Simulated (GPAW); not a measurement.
## Second-order optical response of CuI (Marshite)

Aim: the second-order susceptibility of CuI (Marshite), which has no centre of inversion. The cell comes from an older database entry, whose edges can differ from later determinations, mostly by under a per cent.

Program: GPAW 26.7.0. Level of theory: DFT, LDA, plane-wave PAW (GPAW data sets), scalar-relativistic, independent-particle second-harmonic generation. Results are calculated unless marked as measured.

Most raw output is cut from this account.

The database entry behind the starting cell differs from later determinations by our own check (about 0.15 % long (mineral sample)), so it need not match the best structure at ambient conditions.

## 1. The structure

It takes space group F-43m (No. 216, cubic). Conventional cell: a = 6.063 Å, b = 6.063 Å, c = 6.063 Å, α = 90.00°, β = 90.00°, γ = 90.00°. Nearest to I lie 4 Cu at 2.63 Å. Nearest to Cu lie 4 I at 2.63 Å. Farther neighbours and most contacts between anions are not listed.

Coordinates:

```cif
data_structure
_symmetry_space_group_name_H-M 'P 1'
_symmetry_Int_Tables_number 1
_cell_length_a 4.2872
_cell_length_b 4.2872
_cell_length_c 4.2872
_cell_angle_alpha 60.000
_cell_angle_beta 60.000
_cell_angle_gamma 60.000
_cell_volume 55.72
loop_
_atom_site_label
_atom_site_type_symbol
_atom_site_fract_x
_atom_site_fract_y
_atom_site_fract_z
_atom_site_occupancy
I1 I 0.00000 0.00000 0.00000 1
Cu2 Cu 0.75000 0.75000 0.75000 1
```

## 2. Ground state

First the ground state: is it a metal or has it a gap?

This step: DFT, LDA, plane-wave PAW (GPAW data sets), scalar-relativistic, ground state (GPAW 26.7.0).

The input, gs.py:

```python
from ase import Atoms
from ase.dft.bandgap import bandgap
from gpaw import GPAW, PW, FermiDirac

atoms = Atoms(['I', 'Cu'],
              cell=[[0.00000000, 3.03150000, 3.03150000],
                    [3.03150000, 0.00000000, 3.03150000],
                    [3.03150000, 3.03150000, 0.00000000]],
              scaled_positions=[[0.00000000, 0.00000000, 0.00000000],
                                [0.75000000, 0.75000000, 0.75000000]],
              pbc=[True, True, True])
atoms.calc = GPAW(mode=PW(450), xc='LDA', kpts={'size': (6, 6, 6), 'gamma': True},
                  occupations=FermiDirac(0.05), maxiter=150, txt='gs.txt')
print('energy (eV)', atoms.get_potential_energy())
print('Fermi level (eV)', atoms.calc.get_fermi_level())
print('valence electrons', atoms.calc.get_number_of_electrons())
print('gap (eV)', bandgap(atoms.calc, output=None)[0])
print('direct gap (eV)', bandgap(atoms.calc, direct=True, output=None)[0])
atoms.calc.write('gs.gpw')
```

On the command line:

```
$ OMP_NUM_THREADS=1 python gs.py
```

Wall time 4.8 s (1 thread of Arm Neoverse V2, shared host); peak memory 0.13 GiB.

Numbers from this step:

| Quantity | Value |
| --- | --- |
| energy | -6.772 eV |
| Fermi energy | 4.597 eV |
| gap on the k-mesh | 0.9544 eV |
| direct gap on the mesh | 0.9544 eV |
| electrons | 18 |

There is a gap, 0.95 eV on this mesh (points off the mesh can give less).

## 3. Momentum matrix elements

First the matrix elements, on the mesh without point-group folding.

This step: DFT, LDA, plane-wave PAW (GPAW data sets), scalar-relativistic, bands at fixed density, momentum matrix elements (GPAW 26.7.0).

The input, nlo.py:

```python
from ase.dft.bandgap import bandgap
from gpaw import GPAW, FermiDirac
from gpaw.nlopt.matrixel import make_nlodata

calc = GPAW('gs.gpw').fixed_density(kpts={'size': (8, 8, 8), 'gamma': True}, nbands=25, convergence={'bands': 19},
                                    occupations=FermiDirac(0.001), symmetry={'point_group': False, 'time_reversal': True}, txt='nlo.txt')
print('gap (eV)', bandgap(calc, output=None)[0])
print('direct gap (eV)', bandgap(calc, direct=True, output=None)[0])
print('top band over the Fermi level (eV)', min(calc.get_eigenvalues(kpt=k)[18] for k in range(len(calc.get_ibz_k_points()))) - calc.get_fermi_level())
calc.write('nlo.gpw', mode='all')
make_nlodata('nlo.gpw', ni=0, nf=19).write('mml.npz')
```

On the command line:

```
$ OMP_NUM_THREADS=1 python nlo.py
```

Run time: 99 s. Hardware: 1 thread; peak memory 0.36 GiB.

## 4. Second-harmonic generation

The second-order response, which needs sums over three bands.

This step: DFT, LDA, plane-wave PAW (GPAW data sets), scalar-relativistic, independent-particle second-harmonic generation (GPAW 26.7.0).

The input, shg.py:

```python
import numpy as np
from gpaw.mpi import world
from gpaw.nlopt.basic import NLOData
from gpaw.nlopt.shg import get_shg

nlodata = NLOData.load('mml.npz', comm=world)
w = np.linspace(0.05, 6, 121)
for pol in ['xyz']:
    x = get_shg(nlodata, freqs=w, eta=0.1, pol=pol, eshift=0, gauge='lg', out_name=f'shg_{pol}.npy')
    np.savetxt(f'shg_{pol}.txt', np.c_[w, x[1].real * 1e12, x[1].imag * 1e12], fmt='%.5g', header='eV, Re and Im chi(2) in pm/V')
```

On the command line:

```
$ OMP_NUM_THREADS=1 python shg.py
```

The job ended after 8.8 s (1 thread; peak memory 0.1 GiB).

This step gave:

```
largest chi(2) component at low energy : 47.22 pm/V
largest chi(2) at a resonance          : 343.2 pm/V
```

Sum at mesh points, not converged in k. The |χ(2)(−2ω;ω,ω)|, xyz by pump photon energy:

pump photon energy (eV), |χ(2)(−2ω;ω,ω)|, xyz (pm/V) and a bar:
```
      0.2         51 #######
      0.4         66 #########
      0.6         37 #####
      0.8         63 #########
      1.0         47 #######
      1.2        102 ###############
      1.4         98 ##############
      1.6        132 ####################
      1.8        121 ##################
      2.0        118 #################
      2.2        160 ########################
      2.4         91 #############
      2.6        121 ##################
      2.8        103 ###############
      3.0        198 ##############################
      3.2        199 ##############################
      3.4         55 ########
      3.6        171 ##########################
      3.8        154 #######################
      4.0        135 ####################
      4.2        124 ##################
      4.4          6 
      4.6         27 ###
      4.8         31 ####
      5.0          5 
      5.2          9 #
      5.4         17 ##
      5.6         31 ####
      5.8         24 ###
      6.0         20 ##
```

## 5. What came out

* largest chi(2) component at low energy (second-harmonic generation, xyz): 47.2 pm/V

What this shows: The largest component at low energy is 47.2 pm/V; the highest resonance of the components run reaches 343 pm/V on the program's fine grid, a height that hangs on mesh and broadening. Heights and fine structure depend on the k-mesh and the broadening typed. These are independent-particle sums without local fields or excitons, and a gap that is too small makes χ(2) too large. Spin-orbit coupling is left out although heavy atoms are present. Second-order sums converge slowly in k, and this mesh is coarse, so single components can be off by a large factor. Besides steps told in other documents, this task had 2 runs with a known fault of program or setting; those not told in a step above aren't shown.

[Machine, clock and banner lines and Python warnings are left out of the logs.]

[Logs are printed without paths, hosts, clocks, repeated set-up lines and the standing remarks that a program may print on its own settings, such as how far it seeks lower states.]

[Hosts, paths, dates, database ids (printed as entryN), source tags and the programs' standing remarks are cut or masked in the printed files.]
